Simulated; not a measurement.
## WS2 (Tungstenite): G0W0 levels on several kinds of atomic data

How far do the atomic datasets move the G0W0 levels of WS2 (Tungstenite)?

Calculated with an electronic-structure code; G0W0 on PBE, plane waves, several kinds of atomic data.

### 1. The starting structure

The structure is hexagonal, space group P6_3/mmc (No. 194). The conventional cell has a = 3.153 Å, b = 3.153 Å, c = 12.323 Å, α = 90.00°, β = 90.00°, γ = 120.00°. Nearest to W lie 6 S at 2.40 Å. Nearest to S lie 3 W at 2.40 Å. Farther neighbours and most contacts between anions are not listed.

As a file:

```cif
data_structure
_symmetry_space_group_name_H-M 'P 1'
_symmetry_Int_Tables_number 1
_cell_length_a 3.1532
_cell_length_b 3.1532
_cell_length_c 12.3230
_cell_angle_alpha 90.000
_cell_angle_beta 90.000
_cell_angle_gamma 120.000
_cell_volume 106.11
loop_
_atom_site_label
_atom_site_type_symbol
_atom_site_fract_x
_atom_site_fract_y
_atom_site_fract_z
_atom_site_occupancy
W1 W 0.33333 0.66667 0.25000 1
W2 W 0.66667 0.33333 0.75000 1
S3 S 0.33333 0.66667 0.62250 1
S4 S 0.66667 0.33333 0.12250 1
S5 S 0.33333 0.66667 0.87750 1
S6 S 0.66667 0.33333 0.37750 1
```

The cell and positions come from the Crystallography Open Database and are kept as given unless a step says otherwise. Spin-orbit coupling is left out unless a step names it.

### 2. PAW set soft_1 data

G0W0 replaces the xc potential by the self-energy, built once from these orbitals. Only a window of levels is corrected, while the sums run over the empty bands that the input names. This step takes PAW set soft_1 files.

This step: G0W0 on PBE, plane waves, PAW; PAW set soft_1.

Input file input.yaml:

```yaml
crystal:
  lattice:
    - [3.1532, 0.0, 0.0]
    - [-1.5766, 2.7307513032, 0.0]
    - [0.0, 0.0, 12.323]
  atoms:
    - { symbol: W, position: [0.3333333333, 0.6666666667, 0.25] }
    - { symbol: W, position: [0.6666666667, 0.3333333333, 0.75] }
    - { symbol: S, position: [0.3333333333, 0.6666666667, 0.6225] }
    - { symbol: S, position: [0.6666666667, 0.3333333333, 0.1225] }
    - { symbol: S, position: [0.3333333333, 0.6666666667, 0.8775] }
    - { symbol: S, position: [0.6666666667, 0.3333333333, 0.3775] }
kpoints:
  mp_grid: { grid: [6, 6, 2] }
hamiltonian:
  xc: pbe
  pseudopotentials: { kind: paw, paw: { folder: soft_1 } }
scf:
  occupations: { method: fixed }
gw:
  n_empty_bands: 442
  ecut_chi: 150.0
  qp_bands: [v6, c3]
  qp_kpoints: [[0, 0, 0]]
  screening: { model: contour_deformation }
```

Launch:

```console
$ dft run input.yaml --threads 4 --pin off --max-ram 138240MiB --backend cuda --events-out ev --progress --plain --runs-dir out --devices 1 --max-vram 26GiB
```

Numbers of over 12 decimals in the logs are rounded to 6 here.

The log of the run:

```text
GPUs: using 1 of 1 available (devices: 1).
Engine: dft, x86_64-unknown-linux-gnu
Pseudopotentials: kind: paw
Pseudopotential: W, paw, valence charge 14, recommended cutoff 420 eV (normal), soft_1/W.paw
Pseudopotential: S, paw, valence charge 6, recommended cutoff 420 eV (normal), soft_1/S.paw
Functional definition: PBE
  parameter kappa = 0.804
  parameter beta = 0.066725
  exchange = pbe_x(kappa = kappa, mu = beta*pi^2/3)
  correlation = pbe_c(beta = beta)
device memory: the entry about to start is reckoned to put 1.1 GiB on a device that reports 49.6 GiB free (of which the cap on the GPU budget leaves the run 26.0 GiB)
GPU FFT provider: cuFFT
GPU libraries: cuBLAS 13.8.2, cuFFT 12.4.0, cuSOLVER 12.3.4
Crystal: 6 atoms, lattice volume = 106.108 Å³
Basis set: ecut = 420 eV, 2057 PW (Γ)
Bands: 32, of which v1, the nominal top of the filled ones, is band 26 counted from 1 (25 counted from 0)
Symmetry: 24 space group operations
Space group: P63/mmc (ITA 194), of the structure as read, at distance tolerance 4.7e-5 Å
k-points: 14 of 72
Non-local potential: W, projectors of the file, l = 0: 3, l = 1: 2, l = 2: 2, l = 3: 1
Non-local potential: S, projectors of the file, l = 0: 2, l = 1: 2, l = 2: 1
PAW form: soft (Blöchl's): semilocal exchange-correlation on the pseudo side does not see the compensation charge
PAW one-centre angular grid: W, 590 points (default); XC on 64 Gauss nodes
PAW one-centre angular grid: S, 110 points (default); XC on 64 Gauss nodes
Initial density: superposition of atomic densities (chi_scale 0.1, normalization cell, long waves kept (reshape's long-wave potential 0.03 eV rms))
Initial wavefunctions: pseudopotential atomic-orbital guess
GPU buffer pool allocated for 51840 grid points (all kernels)
GPU transforms: local potential and band sums: pruned to the plane-wave sphere, on 24×24×90
Functional: x = pbe(κ = 0.804, μ = 0.219515), c = pbe(β = 0.066725)
SCF iter   1: F=—  HF=-24385.756816 eV  |F-HF|=—  |Δ(HF+E_count)|=         —  Δρ=4.11e-2  dr2=2.89e0  ethr=3.10e-3  ⟨swp⟩=4.8  Hψ=2062  notcnv=0  defer=30
preconditioner: auto → Resta (q_TF=auto, 2.423 Å⁻¹)  ε∞=7.3  [insulator: Δε(μ)=0.943 eV  Ē_g=8.599 eV  n_scr=26 (ndim 8)  ℏωp=21.6 eV  f_vac=0.001  ε∞_Penn≈7.3]
SCF iter   2: F=—  HF=-24385.169505 eV  |F-HF|=—  |Δ(HF+E_count)|=   5.87e-1  Δρ=2.35e-2  dr2=9.62e-1  ethr=3.10e-3  ⟨swp⟩=2.6  Hψ=711  notcnv=0  defer=46
SCF iter   3: F=—  HF=-24384.931562 eV  |F-HF|=—  |Δ(HF+E_count)|=   2.38e-1  Δρ=4.29e-3  dr2=2.07e-2  ethr=1.85e-3  ⟨swp⟩=2.4  Hψ=714  notcnv=0  defer=45
SCF iter   4: F=—  HF=-24384.934695 eV  |F-HF|=—  |Δ(HF+E_count)|=   3.13e-3  Δρ=1.79e-3  dr2=1.06e-2  ethr=3.99e-5  ⟨swp⟩=2.4  Hψ=861  notcnv=0  defer=54
SCF iter   5: F=—  HF=-24384.933549 eV  |F-HF|=—  |Δ(HF+E_count)|=   1.15e-3  Δρ=7.64e-4  dr2=6.07e-4  ethr=2.05e-5  ⟨swp⟩=2.4  Hψ=614  notcnv=0  defer=54
SCF iter   6: F=—  HF=-24384.933941 eV  |F-HF|=—  |Δ(HF+E_count)|=   3.91e-4  Δρ=2.82e-4  dr2=9.91e-5  ethr=1.17e-6  ⟨swp⟩=2.4  Hψ=854  notcnv=0  defer=54
SCF iter   7: F=—  HF=-24384.934049 eV  |F-HF|=—  |Δ(HF+E_count)|=   1.08e-4  Δρ=6.66e-5  dr2=5.95e-6  ethr=1.91e-7  ⟨swp⟩=2.1  Hψ=682  notcnv=0  defer=37
SCF iter   8: F=—  HF=-24384.934063 eV  |F-HF|=—  |Δ(HF+E_count)|=   1.49e-5  Δρ=1.17e-5  dr2=2.56e-7  ethr=1.14e-8  ⟨swp⟩=2.6  Hψ=720  notcnv=0  defer=42
SCF iter   9: F=-24384.934064 eV  HF=-24384.934064 eV  |F-HF|=3.75e-9  |Δ(HF+E_count)|=   4.10e-7  Δρ=1.85e-6  dr2=3.11e-9  ethr=1.92e-10  ⟨swp⟩=7.4  Hψ=1825  notcnv=0
SCF 1 converged in 9 iterations: F = -24384.934064 eV  dr2 = 3.11e-9
[...]
device memory: the entry about to start is reckoned to put 1.2 GiB (of the 1.3 GiB reckoned in all, the device holds 0.1 GiB already) on a device that reports 70.0 GiB free (of which the cap on the GPU budget leaves the run 25.9 GiB)
NSCF: frozen V_eff on 14 k-points, pencils in batches of 32, up to order 128
[...]
device memory: the entry about to start is reckoned to put 6.3 GiB on a device that reports 70.6 GiB free (of which the cap on the GPU budget leaves the run 26.0 GiB)
NSCF: frozen V_eff on 14 k-points
G₀W₀ screening: q 1/14
[... further progress lines ...]
SCF converged after 9 iterations
Free energy (F): -24384.934064 eV
Harris-Foulkes:  -24384.934064 eV  (|F-HF|=3.75e-9)
Internal energy: -24384.934064 eV  (E = F + TS)
E sigma→0 (E₀):  -24384.934064 eV
Fermi energy:    11.718389 eV
--- Per-component energies (eV) ---
  E_band       = -373.047932
  E_kinetic    = 1270.713731
  E_local      = -3399.924290  (includes V_loc(G=0)·N_el)
  E_nonlocal   = 87.793891
  E_hartree    = 1413.582750
  E_xc         = -892.815275
  E_vxc        = -796.131741  (∫ρ·V_xc dr)
  E_paw        = -19589.520236  (= ΣΔE_a)
  E_vpaw       = -362.666196  (= ΣTr[D̂ρ^β])
  E_aug_tail   = 0.000308  (compensation charges beyond the density's cutoff)
  E_ewald      = -3274.764942
  E_smearing   = -0.000000  (= −TS)
  E_closure    = 0.000000  (closes the sum)
  Σ components = -24384.934064   (vs F -24384.934064, Δ=0.00e0)
--- Band table (eV; the first three rows and the last of 14) ---
  k-point 0: bands = [... 22 lower, 9.5279, 10.2043, 10.4927, 11.7184, 14.0298, 14.0298, 14.0403, 14.0403, ... 2 higher]
  k-point 1: bands = [... 22 lower, 9.5011, 9.5011, 11.4003, 11.4003, 14.0224, 14.0224, 14.0224, 14.0224, ... 2 higher]
  k-point 2: bands = [... 22 lower, 9.3944, 10.2555, 10.4571, 10.8777, 13.2886, 13.7264, 13.8864, 13.9626, ... 2 higher]
  k-point 13: bands = [... 22 lower, 8.6085, 8.6085, 11.0667, 11.0667, 13.0204, 13.0204, 14.3033, 14.3033, ... 2 higher]
--- G₀W₀: contour deformation, 7 samples at zero and on the imaginary axis and 2 off it, 72 q-points, 442 empty bands' worth ---
  eigenvalues of the whole cell's RPA ε∞ on this k-mesh (on a slab, of 1 + 4πα/V) = 5.9183, 13.9252, 13.9252; static W/v taken at q = 0 is 0.075064
  bands read: the sum over 468 bands ends inside a degenerate multiplet in 3 slots, whose members it reads at an even weight; the widest, k=1: bands 467 to 470 (counted from 1) at 2/4 each
    ik  band        ε_KS         Σx   Σc(E_QP)       V_xc       Z   E_QP_lin       E_QP  E_QP is
     0    21      9.4744   -20.2523     1.6014   -18.2723  0.7526     9.0932     9.0957  root
     0    22      9.5279   -20.3062     1.5564   -18.3785  0.7534     9.1544     9.1567  root
     0    23      9.5279   -20.3062     1.5564   -18.3785  0.7534     9.1544     9.1567  root
     0    24     10.2043   -18.7935     2.0122   -16.2421  0.7550     9.6602     9.6651  root
     0    25     10.4927   -18.2675     0.9718   -16.9783  0.7506    10.1737    10.1754  root
     0    26     11.7184   -19.4892     0.4280   -18.8031  0.7560    11.4597    11.4603  root
     0    27     14.0298   -13.7537    -4.3699   -18.4034  0.7574    14.3108    14.3096  root
     0    28     14.0298   -13.7537    -4.3699   -18.4034  0.7574    14.3108    14.3096  root
     0    29     14.0403   -13.5974    -4.3802   -18.2515  0.7576    14.3153    14.3141  root
```

The job ended after 27 s (1 × NVIDIA H100 80GB HBM3 (shared by 3 runs) with 4 threads of AMD EPYC 7R13 (Zen 3), shared host; peak memory 1.4 GiB; 23 s of CPU time).

This step gave:

```
bands summed                                 : 468
RPA ε∞ on this mesh (eigenvalues)            : 5.918, 13.93, 13.93
plane waves in the screening matrix          : 439
q-points in the mesh                         : 72
least direct G0W0 gap on the computed points : 2.849 eV
```

### 3. Hard PAW data

This step: G0W0 on PBE, plane waves, PAW.

Changes to input.yaml since step 2:

```diff
@@ -16,3 +16,3 @@
   xc: pbe
-  pseudopotentials: { kind: paw, paw: { folder: soft_1 } }
+  pseudopotentials: { kind: paw, source: dft }
 scf:
```

The log of the run:

```text
GPUs: using 1 of 1 available (devices: 1).
[...]
GPU FFT provider: cuFFT
GPU libraries: cuBLAS 13.8.2, cuFFT 12.4.0, cuSOLVER 12.3.4
Crystal: 6 atoms, lattice volume = 106.108 Å³
Basis set: ecut = 760 eV, 5029 PW (Γ)
Bands: 48, of which v1, the nominal top of the filled ones, is band 40 counted from 1 (39 counted from 0)
Symmetry: 24 space group operations
[...]
k-points: 14 of 72
[...]
GPU buffer pool allocated for 128000 grid points (all kernels)
[...]
SCF iter   1: F=—  HF=-39376.194420 eV  |F-HF|=—  |Δ(HF+E_count)|=         —  Δρ=4.14e-2  dr2=3.56e0  ethr=3.10e-3  ⟨swp⟩=5.2  Hψ=2508  notcnv=0  defer=40
[...]
SCF iter   9: F=-39375.321506 eV  HF=-39375.321506 eV  |F-HF|=4.54e-8  |Δ(HF+E_count)|=   1.29e-6  Δρ=4.50e-6  dr2=2.02e-8  ethr=1.25e-10  ⟨swp⟩=10.6  Hψ=3568  notcnv=0
SCF 1 converged in 9 iterations: F = -39375.321506 eV  dr2 = 2.02e-8
[...]
NSCF: frozen V_eff on 14 k-points
[...]
G₀W₀ screening: q 1/14
[... further progress lines ...]
SCF converged after 9 iterations
Free energy (F): -39375.321506 eV
[...]
Internal energy: -39375.321506 eV  (E = F + TS)
E sigma→0 (E₀):  -39375.321506 eV
Fermi energy:    13.324740 eV
[...]
--- Band table (eV; the first three rows and the last of 14) ---
  k-point 0: bands = [... 36 lower, 11.1361, 11.8125, 12.0991, 13.3247, 15.6360, 15.6360, 15.6464, 15.6464, ... 4 higher]
  k-point 1: bands = [... 36 lower, 11.1093, 11.1093, 13.0068, 13.0068, 15.6286, 15.6286, 15.6286, 15.6286, ... 4 higher]
  k-point 2: bands = [... 36 lower, 11.0028, 11.8635, 12.0637, 12.4844, 14.8952, 15.3331, 15.4925, 15.5693, ... 4 higher]
  k-point 13: bands = [... 36 lower, 10.2161, 10.2161, 12.6740, 12.6740, 14.6271, 14.6271, 15.9097, 15.9097, ... 4 higher]
[...]
0    35     11.0826   -20.2929     1.6054   -18.3035  0.7526    10.6962    10.6987  root
     0    36     11.1361   -20.3470     1.5602   -18.4100  0.7534    10.7570    10.7594  root
     0    37     11.1361   -20.3470     1.5602   -18.4100  0.7534    10.7570    10.7594  root
     0    38     11.8125   -18.8355     2.0276   -16.2790  0.7554    11.2788    11.2836  root
     0    39     12.0991   -18.2814     0.9669   -16.9832  0.7504    11.7660    11.7678  root
     0    40     13.3247   -19.5011     0.4253   -18.8085  0.7558    13.0568    13.0574  root
     0    41     15.6360   -13.7838    -4.3736   -18.4320  0.7574    15.9119    15.9107  root
     0    42     15.6360   -13.7838    -4.3736   -18.4320  0.7574    15.9119    15.9107  root
     0    43     15.6464   -13.6297    -4.3833   -18.2822  0.7576    15.9167    15.9155  root
```

Wall time 35 s (1 × NVIDIA H100 80GB HBM3 (shared by 3 runs) with 4 threads); peak memory 1.9 GiB; 38 s of CPU time.

This step gave:

| Property | Result |
| --- | --- |
| bands summed | 482 |
| RPA ε∞ on this mesh (eigenvalues) | 5.920, 13.94, 13.94 |
| plane waves in the screening matrix | 439 |
| q-points in the mesh | 72 |
| least direct G0W0 gap on the computed points | 2.853 eV |

### 4. Norm-conserving data

This step: G0W0 on PBE, plane waves, norm-conserving pseudopotentials.

Changes to input.yaml since step 3:

```diff
@@ -16,3 +16,3 @@
   xc: pbe
-  pseudopotentials: { kind: paw, source: dft }
+  pseudopotentials: { kind: nc }
 scf:
```

The log of the run:

```text
GPUs: using 1 of 1 available (devices: 1).
[...]
GPU FFT provider: cuFFT
GPU libraries: cuBLAS 13.8.2, cuFFT 12.4.0, cuSOLVER 12.3.4
Crystal: 6 atoms, lattice volume = 106.108 Å³
Basis set: ecut = 1006.821291 eV, 7701 PW (Γ)
Bands: 32, of which v1, the nominal top of the filled ones, is band 26 counted from 1 (25 counted from 0)
Symmetry: 24 space group operations
[...]
k-points: 14 of 72
[...]
0    24     10.2537   -18.7736     2.0256   -16.2290  0.7551     9.7301     9.7347  root
     0    25     10.5486   -18.2216     0.9289   -16.9710  0.7504    10.2250    10.2268  root
     0    26     11.7695   -19.4470     0.3911   -18.7981  0.7558    11.5112    11.5118  root
     0    27     14.0802   -13.7207    -4.3968   -18.4013  0.7573    14.3653    14.3640  root
     0    28     14.0802   -13.7207    -4.3968   -18.4013  0.7573    14.3653    14.3640  root
     0    29     14.0905   -13.5659    -4.4054   -18.2499  0.7575    14.3703    14.3690  root
[key lines of the parts left out:]
SCF converged after 8 iterations
Free energy (F): -5330.637321 eV
Fermi energy:    11.769540 eV
```

Wall time 28 s (1 × NVIDIA H100 80GB HBM3 (shared by 3 runs) with 4 threads); peak memory 2.2 GiB; 40 s of CPU time.

Numbers from this step:

| Property | Result |
| --- | --- |
| bands summed | 468 |
| RPA ε∞ on this mesh (eigenvalues) | 5.908, 13.92, 13.92 |
| plane waves in the screening matrix | 439 |
| least direct G0W0 gap on the computed points | 2.852 eV |

### 5. All-electron data

This step: G0W0 on PBE, plane waves, all-electron datasets made for the crystal.

Changes to input.yaml since step 4:

```diff
@@ -16,3 +16,3 @@
   xc: pbe
-  pseudopotentials: { kind: nc }
+  pseudopotentials: { kind: all_electron }
 scf:
```

The log of the run:

```text
GPUs: using 1 of 1 available (devices: 1).
[...]
GPU FFT provider: cuFFT
GPU libraries: cuBLAS 13.8.2, cuFFT 12.4.0, cuSOLVER 12.3.4
Crystal: 6 atoms, lattice volume = 106.108 Å³
Basis set: ecut = 3630 eV, 52729 PW (Γ), exchange–correlation on 128×128×486 points (8 copies of the dense FFT grid, shifted against one another)
Bands: 128, of which v1, the nominal top of the filled ones, is band 106 counted from 1 (105 counted from 0)
[...]
0   104     19.3970   -18.8401     2.0027   -16.2874  0.7564    18.8419    18.8471  root
     0   105     19.6855   -18.2764     0.9577   -16.9894  0.7508    19.3544    19.3562  root
     0   106     20.9084   -19.4913     0.4110   -18.8102  0.7564    20.6376    20.6383  root
     0   107     23.2225   -13.7704    -4.3921   -18.4302  0.7581    23.4914    23.4903  root
     0   108     23.2225   -13.7704    -4.3921   -18.4302  0.7581    23.4914    23.4903  root
     0   109     23.2330   -13.6165    -4.4022   -18.2802  0.7583    23.4956    23.4945  root
[key lines of the parts left out:]
SCF converged after 11 iterations
Free energy (F): -921859.979284 eV
Fermi energy:    20.908371 eV
```

Run time: 3.1 min. Hardware: 1 × NVIDIA H100 80GB HBM3 (shared by 3 runs) with 4 threads; peak memory 10 GiB; 5.3 min of CPU time.

Numbers from this step:

| Property | Result |
| --- | --- |
| bands summed | 548 |
| RPA ε∞ on this mesh (eigenvalues) | 5.915, 13.93, 13.93 |
| plane waves in the screening matrix | 439 |
| least direct G0W0 gap on the computed points | 2.852 eV |

### 6. The levels at Γ

PBE levels at Γ, in eV from the top filled level at Γ, which need not be the valence top:

| band | PAW set soft_1 | hard PAW | norm-conserving | all-electron |
| --- | --- | --- | --- | --- |
| v6 | -2.244 | -2.242 | -2.241 | -2.237 |
| v5 | -2.191 | -2.189 | -2.187 | -2.184 |
| v4 | -2.191 | -2.189 | -2.187 | -2.184 |
| v3 | -1.514 | -1.512 | -1.516 | -1.511 |
| v2 | -1.226 | -1.226 | -1.221 | -1.223 |
| v1 | 0.000 | 0.000 | 0.000 | 0.000 |
| c1 | 2.311 | 2.311 | 2.311 | 2.314 |
| c2 | 2.311 | 2.311 | 2.311 | 2.314 |
| c3 | 2.322 | 2.322 | 2.321 | 2.325 |

G0W0 levels at Γ, in eV from the top filled level at Γ, which need not be the valence top:

```csv
band,PAW set soft_1,hard PAW,norm-conserving,all-electron
v6,-2.365,-2.359,-2.356,-2.360
v5,-2.304,-2.298,-2.295,-2.299
v4,-2.304,-2.298,-2.295,-2.299
v3,-1.795,-1.774,-1.777,-1.791
v2,-1.285,-1.290,-1.285,-1.282
v1,0.000,0.000,0.000,0.000
c1,2.849,2.853,2.852,2.852
c2,2.849,2.853,2.852,2.852
c3,2.854,2.858,2.857,2.856
```

Times are wall times on 1 × NVIDIA H100 80GB HBM3 (shared by 3 runs) with 4 threads of AMD EPYC 7R13 (Zen 3), shared host, good to a factor of about two.

| data | cutoff (eV) | plane waves | electrons | time | host memory (GiB) |
| --- | --- | --- | --- | --- | --- |
| PAW set soft_1 | 420 | 2057 | 52.0 | 27 s | 1.4 |
| hard PAW | 760 | 5029 | 80.0 | 35 s | 1.9 |
| norm-conserving | 1007 | 7701 | 52.0 | 28 s | 2.2 |
| all-electron | 3630 | 52729 | 212.0 | 3.1 min | 10 |

### 7. Results

```
PAW set soft_1  : direct gap at Γ 2.85 eV (start 2.31 eV)
hard PAW        : direct gap at Γ 2.85 eV (start 2.31 eV)
norm-conserving : direct gap at Γ 2.85 eV (start 2.31 eV)
all-electron    : direct gap at Γ 2.85 eV (start 2.31 eV)
settings        : 6×6×2 mesh, 442 empty bands, screening to 150 eV
```

What this shows: Against the all-electron run, the direct G0W0 gap at Γ differs by −0.003 eV (PAW set soft_1), +0.001 eV (hard PAW) and +0.0002 eV (norm-conserving), and the starting gap by −0.003, −0.003 and −0.003 eV. The largest difference in any level is +0.02 eV, for v3 on hard PAW data. All runs share mesh, empty bands and screening cutoff, which are modest; harder data converge more slowly in bands, so part of the differences is basis error. The many-body steps are scalar-relativistic: spin-orbit coupling is not in them.

[Paths, hosts, dates, memory and timing lines, banners, echoed tables and standing remarks are left out of the program output.]

[Logs are printed without paths, hosts, clocks, repeated set-up lines and the standing remarks that a program may print on its own settings, such as how far it seeks lower states.]

[Runs of the session that timed out or met a known fault of the program may be left out.]

[Cells called generated may have been cut or substituted from an entry of the Crystallography Open Database or the Materials Project.]

[Hosts, paths, dates, database ids (printed as entryN), source tags and the programs' standing remarks are cut or masked in the printed files.]
